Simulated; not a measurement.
# How well the gap of NaTaO3 (Pnma) can be computed

Wanted: the gap of NaTaO3 (Pnma) by functionals, hybrids and G0W0, carried to the basis limit, with what remains uncertain.

Method: density functionals, hybrids, G0W0, plane waves, PAW.

### Step 1. The structure

It takes space group Pnma (No. 62, orthorhombic). Conventional cell: a = 5.521 Å, b = 7.789 Å, c = 5.477 Å, α = 90.00°, β = 90.00°, γ = 90.00°. Na has 9 O at 2.42 to 2.94 Å nearest. Nearest to Ta lie 6 O at 1.98 Å. Nearest to O lie 2 Ta at 1.98 Å and 3 Na at 2.42 to 2.94 Å. Nearest to O lie 2 Ta at 1.98 Å and 3 Na at 2.43 to 2.74 Å. Farther neighbours and most contacts between anions are not listed.

The cell and positions come from the Crystallography Open Database and are kept as given unless a step says otherwise. Spin-orbit coupling is left out unless a step names it. The default PAW set here is soft_2. Its files were made with PBE.

### Step 2. LDA bands

Levels along a band path, at the cheap level, show where the edges lie and whether the meshes to come will hold them.

This step: DFT, LDA, plane waves, PAW.

The input, input.yaml:

```yaml
crystal:
  lattice:
    - [5.5212, 0.0, 0.0]
    - [0.0, 7.789, 0.0]
    - [0.0, 0.0, 5.4768]
  atoms:
    - { symbol: Na, position: [0.518, 0.25, 0.0023] }
    - { symbol: Na, position: [0.482, 0.75, 0.9977] }
    - { symbol: Na, position: [0.982, 0.75, 0.5023] }
    - { symbol: Na, position: [0.018, 0.25, 0.4977] }
    - { symbol: Ta, position: [0.0, 0.0, 0.0] }
    - { symbol: Ta, position: [0.0, 0.5, 0.0] }
    - { symbol: Ta, position: [0.5, 0.0, 0.5] }
    - { symbol: Ta, position: [0.5, 0.5, 0.5] }
    - { symbol: O, position: [0.9899, 0.25, 0.9384] }
    - { symbol: O, position: [0.0101, 0.75, 0.0616] }
    - { symbol: O, position: [0.5101, 0.75, 0.4384] }
    - { symbol: O, position: [0.4899, 0.25, 0.5616] }
    - { symbol: O, position: [0.2845, 0.031, 0.2143] }
    - { symbol: O, position: [0.7155, 0.531, 0.7857] }
    - { symbol: O, position: [0.2155, 0.969, 0.7143] }
    - { symbol: O, position: [0.7845, 0.469, 0.2857] }
    - { symbol: O, position: [0.7155, 0.969, 0.7857] }
    - { symbol: O, position: [0.2845, 0.469, 0.2143] }
    - { symbol: O, position: [0.7845, 0.031, 0.2857] }
    - { symbol: O, position: [0.2155, 0.531, 0.7143] }
kpoints:
  mp_grid: { grid: [4, 4, 4] }
  band_path:
    path:
      - [[0.0, 0.0, 0.0], [0.5, 0.0, 0.0], [0.5, 0.5, 0.0], [0.0, 0.5, 0.0], [0.0, 0.0, 0.0], [0.0, 0.0, 0.5], [0.5, 0.0, 0.5], [0.5, 0.5, 0.5], [0.0, 0.5, 0.5], [0.0, 0.0, 0.5]]
      - [[0.5, 0.0, 0.0], [0.5, 0.0, 0.5]]
      - [[0.0, 0.5, 0.0], [0.0, 0.5, 0.5]]
      - [[0.5, 0.5, 0.0], [0.5, 0.5, 0.5]]
    npoints: 10
hamiltonian:
  xc: lda
scf:
  occupations: { method: fermi_dirac, width: 0.02 }
  n_extra_bands: 10
output:
  eigenvalues: true
```

Command:

```sh
$ dft run input.yaml --threads 16 --pin off --max-ram 82944MiB --backend cuda --events-out ev --progress --plain --runs-dir out --devices 1 --max-vram 78GiB
```

Numbers of over 12 decimals in the logs are rounded to 6 here.

Log:

```text
scf.n_extra_bands = 10 over 80 filled bands (N_el = 160.0): the run solves 90 bands
GPUs: using 1 of 1 available (devices: 1).
Engine: dft, aarch64-unknown-linux-gnu
Pseudopotentials: kind: paw
Pseudopotential: Na, paw, valence charge 9, recommended cutoff 420 eV (normal), Na.paw
Pseudopotential: Ta, paw, valence charge 13, recommended cutoff 420 eV (normal), Ta.paw
Pseudopotential: O, paw, valence charge 6, recommended cutoff 420 eV (normal), O.paw
Functional definition: SPW92
  exchange = slater_x
  correlation = pw_c
device memory: the entry about to start is reckoned to put 6.0 GiB on a device that reports 182.5 GiB free (of which the cap on the GPU budget leaves the run 78.0 GiB)
GPU FFT provider: cuFFT
GPU libraries: cuBLAS 13.8.1, cuFFT 12.4.0, cuSOLVER 12.3.2
GPU matrix products: emulated (plane waves: as basis.precision tells), large ones in fixed point in workspaces of 1.00 GiB
Crystal: 20 atoms, lattice volume = 235.528 Å³
Basis set: ecut = 420 eV, 4555 PW (Γ)
Bands: 90, of which v1, the nominal top of the filled ones, is band 80 counted from 1 (79 counted from 0)
Symmetry: 8 space group operations
Space group: Pnma (ITA 62), of the structure as read, at distance tolerance 6.2e-5 Å
k-points: 27 of 64
Non-local potential: Na, projectors of the file, l = 0: 3, l = 1: 2, l = 2: 1
Non-local potential: Ta, projectors of the file, l = 0: 3, l = 1: 2, l = 2: 2, l = 3: 1
Non-local potential: O, projectors of the file, l = 0: 2, l = 1: 2, l = 2: 1
PAW form: soft (Blöchl's): semilocal exchange-correlation on the pseudo side does not see the compensation charge
PAW frozen core: Na, regenerated for the run's functional, and the local potential with it (the file was generated under x = pbe(κ = 0.804, μ = 0.219515), c = pbe(β = 0.066725))
PAW frozen core: Ta, regenerated for the run's functional, and the local potential with it (the file was generated under x = pbe(κ = 0.804, μ = 0.219515), c = pbe(β = 0.066725))
PAW frozen core: O, regenerated for the run's functional, and the local potential with it (the file was generated under x = pbe(κ = 0.804, μ = 0.219515), c = pbe(β = 0.066725))
PAW one-centre angular grid: Na, 110 points (default); XC on 64 Gauss nodes
PAW one-centre angular grid: Ta, 590 points (default); XC on 64 Gauss nodes
PAW one-centre angular grid: O, 110 points (default); XC on 64 Gauss nodes
Initial density: superposition of atomic densities (neutral atoms: chi_scale 0, normalization atom), corrected by the library's trained network
Initial wavefunctions: pseudopotential atomic-orbital guess
GPU buffer pool allocated for 86400 grid points (all kernels)
GPU transforms: local potential and band sums: pruned to the plane-wave sphere, on 40×54×40
Functional: x = slater, c = lda
SCF iter   1: F=—  HF=-51284.306428 eV  |F-HF|=—  |Δ(HF+E_count)|=         —  Δρ=2.08e-2  dr2=9.57e-1  ethr=1.77e-3  ⟨swp⟩=6.0  Hψ=9741  notcnv=0
preconditioner: auto → Resta (q_TF=auto, 2.558 Å⁻¹)  ε∞=4.9  [insulator: Δε(μ)=2.254 eV  Ē_g=13.348 eV  σ=0.020 eV  W_gap=1.00  n_scr=62 (ndim 8)  ℏωp=26.5 eV  f_vac=0.021  D(μ)=0.00/eV (n_scr^D=0)  ε∞_Penn≈4.9]
SCF iter   2: F=—  HF=-51284.082428 eV  |F-HF|=—  |Δ(HF+E_count)|=   2.24e-1  Δρ=6.49e-3  dr2=4.70e-2  ethr=5.98e-4  ⟨swp⟩=2.3  Hψ=4251  notcnv=0
SCF iter   3: F=—  HF=-51284.070470 eV  |F-HF|=—  |Δ(HF+E_count)|=   1.20e-2  Δρ=2.28e-3  dr2=7.10e-3  ethr=2.94e-5  ⟨swp⟩=2.1  Hψ=3908  notcnv=0
SCF iter   4: F=—  HF=-51284.067936 eV  |F-HF|=—  |Δ(HF+E_count)|=   2.53e-3  Δρ=5.11e-4  dr2=5.60e-4  ethr=4.44e-6  ⟨swp⟩=2.0  Hψ=3893  notcnv=0
SCF iter   5: F=—  HF=-51284.068381 eV  |F-HF|=—  |Δ(HF+E_count)|=   4.46e-4  Δρ=1.08e-4  dr2=3.80e-5  ethr=3.50e-7  ⟨swp⟩=2.5  Hψ=4534  notcnv=0
SCF iter   6: F=—  HF=-51284.068300 eV  |F-HF|=—  |Δ(HF+E_count)|=   8.17e-5  Δρ=5.52e-5  dr2=6.33e-6  ethr=2.38e-8  ⟨swp⟩=2.0  Hψ=3360  notcnv=0
SCF iter   7: F=—  HF=-51284.068298 eV  |F-HF|=—  |Δ(HF+E_count)|=   1.28e-6  Δρ=2.38e-5  dr2=1.17e-6  ethr=3.95e-9  ⟨swp⟩=2.0  Hψ=3726  notcnv=0
SCF iter   8: F=-51284.068298 eV  HF=-51284.068298 eV  |F-HF|=3.87e-8  |Δ(HF+E_count)|=   2.50e-7  Δρ=5.48e-6  dr2=6.55e-8  ethr=6.25e-11  ⟨swp⟩=2.6  Hψ=7105  notcnv=0
SCF 1 converged in 8 iterations: F = -51284.068298 eV  dr2 = 6.55e-8
[...]
device memory: the entry about to start is reckoned to put 23.8 GiB on a device that reports 182.5 GiB free (of which the cap on the GPU budget leaves the run 78.0 GiB)
NSCF: frozen V_eff on 124 k-points, pencils in batches of 32, up to order 396
SCF converged after 8 iterations
Free energy (F): -51284.068298 eV
Harris-Foulkes:  -51284.068298 eV  (|F-HF|=3.87e-8)
Internal energy: -51284.068298 eV  (E = F + TS)
E sigma→0 (E₀):  -51284.068298 eV
Fermi energy:    8.808134 eV
--- Per-component energies (eV) ---
  E_band       = -1602.102926
  E_kinetic    = 4030.230370
  E_local      = -11554.257884  (includes V_loc(G=0)·N_el)
  E_nonlocal   = 1144.877659
  E_hartree    = 3992.351232
  E_xc         = -1887.890179
  E_vxc        = -2130.896490  (∫ρ·V_xc dr)
  E_paw        = -35341.456006  (= ΣΔE_a)
  E_vpaw       = -1076.782217  (= ΣTr[D̂ρ^β])
  E_aug_tail   = 0.029808  (compensation charges beyond the density's cutoff)
  E_ewald      = -11670.715527
  E_core_change = 2.762229  (= ΣΔE_core)
  E_smearing   = -0.000000  (= −TS)
  E_closure    = 0.000000  (closes the sum)
  Σ components = -51284.068298   (vs F -51284.068298, Δ=0.00e0)
--- Band table (eV; the first three rows and the last of 27) ---
  k-point 0: bands = [... 76 lower, 7.3158, 7.3738, 7.4426, 7.5119, 10.1026, 10.1028, 10.1904, 10.2655, ... 6 higher]
  k-point 1: bands = [... 76 lower, 7.2866, 7.3283, 7.3639, 7.4688, 10.5679, 10.6127, 10.9265, 10.9945, ... 6 higher]
  k-point 2: bands = [... 76 lower, 7.0386, 7.0386, 7.1944, 7.1944, 11.5508, 11.5508, 11.5778, 11.5778, ... 6 higher]
  k-point 26: bands = [... 76 lower, 7.0919, 7.0919, 7.0919, 7.0919, 11.5557, 11.5557, 11.5557, 11.5557, ... 6 higher]
```

The job ended after 2 s (1 × NVIDIA GB200 (shared by 2 runs) with 16 threads of Arm Neoverse V2, shared host; peak memory 1.1 GiB; 4.3 s of CPU time).

In the SCF lines HF is the Harris–Foulkes energy and dr2 the Hartree energy of the density residual, in eV; the loop may stop once dr2 is under the threshold and the program's other checks hold. Hψ counts applications of the Hamiltonian.

This step gave:

- filled bands: 80
- gap: 2.591 eV
- valence top at: Γ
- conduction bottom at: Γ
- least direct gap: 2.591 eV

The gap is direct, at Γ.

Electronic bands along the path, in eV, zero at the top of the highest nominally filled band:

```
    point  band 77  band 78  band 79  band 80  band 81  band 82  band 83  band 84
        Γ    -0.20    -0.14    -0.07     0.00     2.59     2.59     2.68     2.75
  halfway    -0.22    -0.19    -0.15    -0.09     3.04     3.11     3.47     3.52
        X    -0.45    -0.45    -0.42    -0.42     3.98     3.98     4.13     4.13
  halfway    -0.44    -0.44    -0.40    -0.40     4.14     4.14     4.34     4.34
        S    -0.44    -0.44    -0.44    -0.44     4.63     4.63     4.63     4.63
  halfway    -0.42    -0.42    -0.18    -0.18     3.49     3.49     4.22     4.22
        Y    -0.42    -0.42    -0.08    -0.08     2.70     2.70     3.96     3.96
  halfway    -0.22    -0.10    -0.08    -0.07     2.69     2.70     3.04     3.10
        Γ    -0.20    -0.14    -0.07     0.00     2.59     2.59     2.68     2.75
  halfway    -0.23    -0.18    -0.15    -0.04     3.06     3.10     3.41     3.48
        Z    -0.47    -0.47    -0.32    -0.32     4.04     4.04     4.07     4.07
  halfway    -0.81    -0.81    -0.11    -0.11     3.13     3.13     4.73     4.73
        U    -0.56    -0.56    -0.04    -0.04     2.67     2.67     4.86     4.86
  halfway    -0.80    -0.80    -0.11    -0.11     3.13     3.13     4.73     4.73
        R    -0.42    -0.42    -0.42    -0.42     4.04     4.04     4.04     4.04
  halfway    -0.42    -0.42    -0.36    -0.36     4.24     4.24     4.24     4.24
        T    -0.39    -0.39    -0.35    -0.35     4.66     4.66     4.66     4.66
  halfway    -0.44    -0.44    -0.32    -0.32     4.20     4.20     4.28     4.28
        Z    -0.47    -0.47    -0.32    -0.32     4.04     4.04     4.07     4.07
jump to X    -0.45    -0.45    -0.42    -0.42     3.98     3.98     4.13     4.13
  halfway    -0.78    -0.78    -0.13    -0.13     3.13     3.13     4.72     4.72
        U    -0.56    -0.56    -0.04    -0.04     2.67     2.67     4.86     4.86
jump to Y    -0.42    -0.42    -0.08    -0.08     2.70     2.70     3.96     3.96
  halfway    -0.40    -0.40    -0.16    -0.16     3.45     3.45     4.13     4.13
        T    -0.39    -0.39    -0.35    -0.35     4.66     4.66     4.66     4.66
jump to S    -0.44    -0.44    -0.44    -0.44     4.63     4.63     4.63     4.63
```

### Step 3. LDA+SOC

The many-body steps leave out spin-orbit coupling, so its effect is taken from a two-component run, with twice the bands.

This step: DFT, LDA with spin-orbit coupling, plane waves, PAW.

input.yaml, the sections that differ from step 2:

```yaml
kpoints:
  mp_grid: { grid: [4, 4, 4] }
  band_path:
    path:
      - [0.0, 0.0, 0.0]
      - [0.5, 0.0, 0.0]
      - [0.5, 0.5, 0.0]
      - [0.0, 0.5, 0.0]
      - [0.0, 0.0, 0.5]
      - [0.5, 0.0, 0.5]
      - [0.5, 0.5, 0.5]
      - [0.0, 0.5, 0.5]
    npoints: 1
scf:
  occupations: { method: fixed }
  n_extra_bands: 20
magnetization:
  noncollinear: true
  spin_orbit: true
# crystal, hamiltonian, output: as in step 2
```

Log:

```text
[...]
GPUs: using 1 of 1 available (devices: 1).
[...]
non-collinear run that drives no moment, with spin-orbit: no starting moment large enough to seed its density (crystal.atoms[].spin), no starting occupations that ask for one, no magnetisation constraint and no magnetic field, so the semilocal B_xc is pinned to zero
concurrent solve slots: 14 of 16 are kept, ahead of what memory takes: no pass of the eigensolver takes more rounds on 14
[...]
SCF iter   4: F=—  HF=-51370.764329 eV  |F-HF|=—  |Δ(HF+E_count)|=   8.58e-2  Δρ=3.92e-3  dr2=3.59e-2  dr2_m=0.00e0 (ungated)  ethr=1.97e-4  |M|=0.00e0 ∫|m|=0.00e0 μB  |m|>n=0.0e0 m-floor=0.0e0 τ_xc=0.0e0  β_m=0.65  ⟨swp⟩=2.0  Hψ=3599  notcnv=0  defer=428
[...]
SCF 1 converged in 10 iterations: F = -51370.754362 eV  dr2 = 8.87e-8
[...]
SCF converged after 10 iterations
[...]
```

Elapsed: 4.7 s, on 1 × NVIDIA GB200 (shared by 2 runs) with 16 threads; peak memory 1.6 GiB; 19 s of CPU time.

This step gave:

- gap: 2.473 eV
- valence top at: Γ
- conduction bottom at: Γ
- least direct gap: 2.473 eV

The gap stands −0.12 eV against LDA.

### Step 4. HSE06

The screened hybrid is the usual rung above semilocal functionals: a quarter of exact exchange, cut off beyond a few ångström.

This step: DFT, HSE06, plane waves, PAW.

input.yaml, as its differences from that of step 3:

```diff
@@ -27,3 +27,3 @@
 kpoints:
-  mp_grid: { grid: [4, 4, 4] }
+  mp_grid: { grid: [4, 2, 4] }
   band_path:
@@ -40,9 +40,6 @@
 hamiltonian:
-  xc: lda
+  xc: hse06
 scf:
   occupations: { method: fixed }
-  n_extra_bands: 20
-magnetization:
-  noncollinear: true
-  spin_orbit: true
+  n_extra_bands: 10
 output:
```

Log:

```text
[...]
GPUs: using 1 of 1 available (devices: 1).
[...]
davidson cushion auto → on  (no smearing: the cushion is to keep the highest requested band from converging to the state above it; pin scf.eigensolver.cushion to override)
[...]
Crystal: 20 atoms, lattice volume = 235.528 Å³
Basis set: ecut = 420 eV, 4555 PW (Γ)
[...]
Stability not checked: this state was not tested for a lower state beside it, because the functional holds exact exchange (a hybrid, or Hartree-Fock), whose exchange loop this test does not read (fock_operator; see scf.lower_state_search)
Free energy (F): -52507.946581 eV
Frozen-core exchange: fock
[...]
Internal energy: -52507.946581 eV  (E = F + TS)
E sigma→0 (E₀):  -52507.946581 eV
Fermi energy:    6.805863 eV
[...]
--- Band table (eV; the first three rows and the last of 18) ---
[...]
```

Run time: 18 s. Hardware: 1 × NVIDIA GB200 (shared by 2 runs) with 16 threads; peak memory 2.3 GiB.

Numbers from this step:

- gap: 4.126 eV
- valence top at: Γ
- conduction bottom at: Γ
- least direct gap: 4.126 eV

The gap stands +1.53 eV against LDA.

### Step 5. HSE06+SOC

This step: DFT, HSE06 with spin-orbit coupling, plane waves, PAW.

input.yaml, as its differences from that of step 4:

```diff
@@ -43,3 +43,6 @@
   occupations: { method: fixed }
-  n_extra_bands: 10
+  n_extra_bands: 20
+magnetization:
+  noncollinear: true
+  spin_orbit: true
 output:
```

Log:

```text
[...]
GPUs: using 1 of 1 available (devices: 1).
[...]
Crystal: 20 atoms, lattice volume = 235.528 Å³
Basis set: ecut = 420 eV, 4555 PW (Γ)
Bands: 180, of which v1, the nominal top of the filled ones, is band 160 counted from 1 (159 counted from 0)
Symmetry: 8 space group operations + 8 with time reversal
[...]
k-points: 18 of 32
Projection manifold: j_resolved (fully-relativistic pseudo-atomic orbitals)
[...]
SCF iter   2: F=—  HF=-52597.650122 eV  |F-HF|=—  |Δ(HF+E_count)|=    2.19e0  Δρ=4.27e-2  dr2=2.40e0  dr2_m=0.00e0 (ungated)  ethr=5.95e-3  |M|=0.00e0 ∫|m|=0.00e0 μB  |m|>n=0.0e0 m-floor=0.0e0 τ_xc=0.0e0  β_m=0.40  ⟨swp⟩=3.4  Hψ=7778  notcnv=0  defer=4
[...]
hybrid outer 1: dexx = +7.686e-2 eV, tail = 1.47e-4 eV
[...]
SCF 3 converged in 4 iterations: F = -52527.941505 eV  dr2 = 5.50e-8
[...]
```

It took 1.7 min on 1 × NVIDIA GB200 (shared by 2 runs) with 16 threads; peak memory 5.3 GiB.

Numbers from this step:

```
gap                  : 4.018 eV
valence top at       : Γ
conduction bottom at : Γ
least direct gap     : 4.018 eV
```

The gap stands −0.11 eV against HSE06.

### Step 6. G0W0, 4×2×4 mesh, 703 empty bands, screening to 120 eV, hard PAW files

Now the one-shot GW correction: screening in the RPA, then the self-energy of the levels asked for. This step takes hard PAW files.

This step: G0W0 on LDA, plane waves, PAW.

input.yaml, as its differences from that of step 5:

```diff
@@ -28,22 +28,12 @@
   mp_grid: { grid: [4, 2, 4] }
-  band_path:
-    path:
-      - [0.0, 0.0, 0.0]
-      - [0.5, 0.0, 0.0]
-      - [0.5, 0.5, 0.0]
-      - [0.0, 0.5, 0.0]
-      - [0.0, 0.0, 0.5]
-      - [0.5, 0.0, 0.5]
-      - [0.5, 0.5, 0.5]
-      - [0.0, 0.5, 0.5]
-    npoints: 1
 hamiltonian:
-  xc: hse06
+  xc: lda
+  pseudopotentials: { kind: paw, source: dft }
 scf:
   occupations: { method: fixed }
-  n_extra_bands: 20
-magnetization:
-  noncollinear: true
-  spin_orbit: true
-output:
-  eigenvalues: true
+gw:
+  n_empty_bands: 703
+  ecut_chi: 120.0
+  qp_bands: [v4, c4]
+  qp_kpoints: band_edges
+  screening: { model: contour_deformation }
```

Log:

```text
GPUs: using 1 of 1 available (devices: 1).
[...]
Crystal: 20 atoms, lattice volume = 235.528 Å³
Basis set: ecut = 930 eV, 15219 PW (Γ)
Bands: 130, of which v1, the nominal top of the filled ones, is band 108 counted from 1 (107 counted from 0)
Symmetry: 8 space group operations
[...]
k-points: 18 of 32
[...]
11   110     12.8913   -14.3181    -4.7753   -20.2702  0.7705    14.0931    14.0681  root
    11   111     12.8950   -14.3368    -4.7171   -20.2256  0.7709    14.0912    14.0667  root
[...]
17   109     12.6983   -14.5971    -4.6000   -20.3640  0.7717    13.8891    13.8652  root
    17   110     12.6983   -14.5971    -4.6000   -20.3640  0.7717    13.8891    13.8652  root
    17   111     12.6983   -14.5971    -4.6000   -20.3640  0.7717    13.8891    13.8652  root
    17   112     12.6983   -14.5971    -4.6000   -20.3640  0.7717    13.8891    13.8652  root
[key lines of the parts left out:]
SCF converged after 11 iterations
```

Elapsed: 71 s, on 1 × NVIDIA GB200 (shared by 2 runs) with 16 threads; peak memory 7 GiB.

Numbers from this step:

```yaml
bands_summed: 811
rpa_eps_infinity_on_this_mesh_eigenvalues: 5.231, 5.327, 5.462
plane_waves_in_the_screening_matrix: 681
g0w0_gap_on_the_mesh: 4.045 eV
k_of_the_valence_top: 0, 0, 0
k_of_the_conduction_bottom: 0, 0, 0
starting_gap_on_the_mesh: 2.592 eV
least_direct_g0w0_gap_on_the_computed_points: 4.045 eV
```

The gap on the mesh goes from 2.59 eV to 4.04 eV, a correction of +1.45 eV. Between the two edge states, bare exchange in place of the xc potential would open the gap by 10.63 eV, and correlation takes back 9.18 eV.

### Step 7. G0W0, 4×2×4 mesh, 1512 empty bands, screening to 200 eV, hard PAW files

Bands and screening cutoff are moved together, since each hides the error of the other.

input.yaml, as its differences from that of step 6:

```diff
@@ -34,4 +34,4 @@
 gw:
-  n_empty_bands: 703
-  ecut_chi: 120.0
+  n_empty_bands: 1512
+  ecut_chi: 200.0
   qp_bands: [v4, c4]
```

Log:

```text
GPUs: using 1 of 1 available (devices: 1).
[...]
Crystal: 20 atoms, lattice volume = 235.528 Å³
Basis set: ecut = 930 eV, 15219 PW (Γ)
Bands: 130, of which v1, the nominal top of the filled ones, is band 108 counted from 1 (107 counted from 0)
Symmetry: 8 space group operations
[...]
k-points: 18 of 32
[...]
11   110     12.8913   -14.3181    -4.9720   -20.2702  0.7679    13.8885    13.8714  root
    11   111     12.8950   -14.3368    -4.9144   -20.2256  0.7683    13.8860    13.8693  root
[...]
17   109     12.6983   -14.5971    -4.8011   -20.3640  0.7691    13.6795    13.6640  root
    17   110     12.6983   -14.5971    -4.8011   -20.3640  0.7691    13.6795    13.6640  root
    17   111     12.6983   -14.5971    -4.8011   -20.3640  0.7691    13.6795    13.6640  root
    17   112     12.6983   -14.5971    -4.8011   -20.3640  0.7691    13.6795    13.6640  root
[key lines of the parts left out:]
SCF converged after 11 iterations
```

It took 2.9 min on 1 × NVIDIA GB200 (shared by 2 runs) with 16 threads; peak memory 15 GiB; 7.8 min of CPU time.

Numbers from this step:

```yaml
bands_summed: 1620
rpa_eps_infinity_on_this_mesh_eigenvalues: 5.212, 5.307, 5.443
plane_waves_in_the_screening_matrix: 1489
g0w0_gap_on_the_mesh: 4.154 eV
k_of_the_valence_top: 0, 0, 0
k_of_the_conduction_bottom: 0, 0, 0
starting_gap_on_the_mesh: 2.592 eV
least_direct_g0w0_gap_on_the_computed_points: 4.154 eV
```

Against the run with 4×2×4 mesh, 703 empty bands, screening to 120 eV, hard PAW files, the gap moves by +0.11 eV.

(Part 1 of 2 ends here.)

[Paths, hosts, dates, memory and timing lines, banners, echoed tables and standing remarks are left out of the program output.]

[Logs are printed without paths, hosts, clocks, repeated set-up lines and the standing remarks that a program may print on its own settings, such as how far it seeks lower states.]

[Runs of the session that timed out or met a known fault of the program may be left out.]

[Cells called generated may have been cut or substituted from an entry of the Crystallography Open Database or the Materials Project.]

[Hosts, paths, dates, database ids (printed as entryN), source tags and the programs' standing remarks are cut or masked in the printed files.]
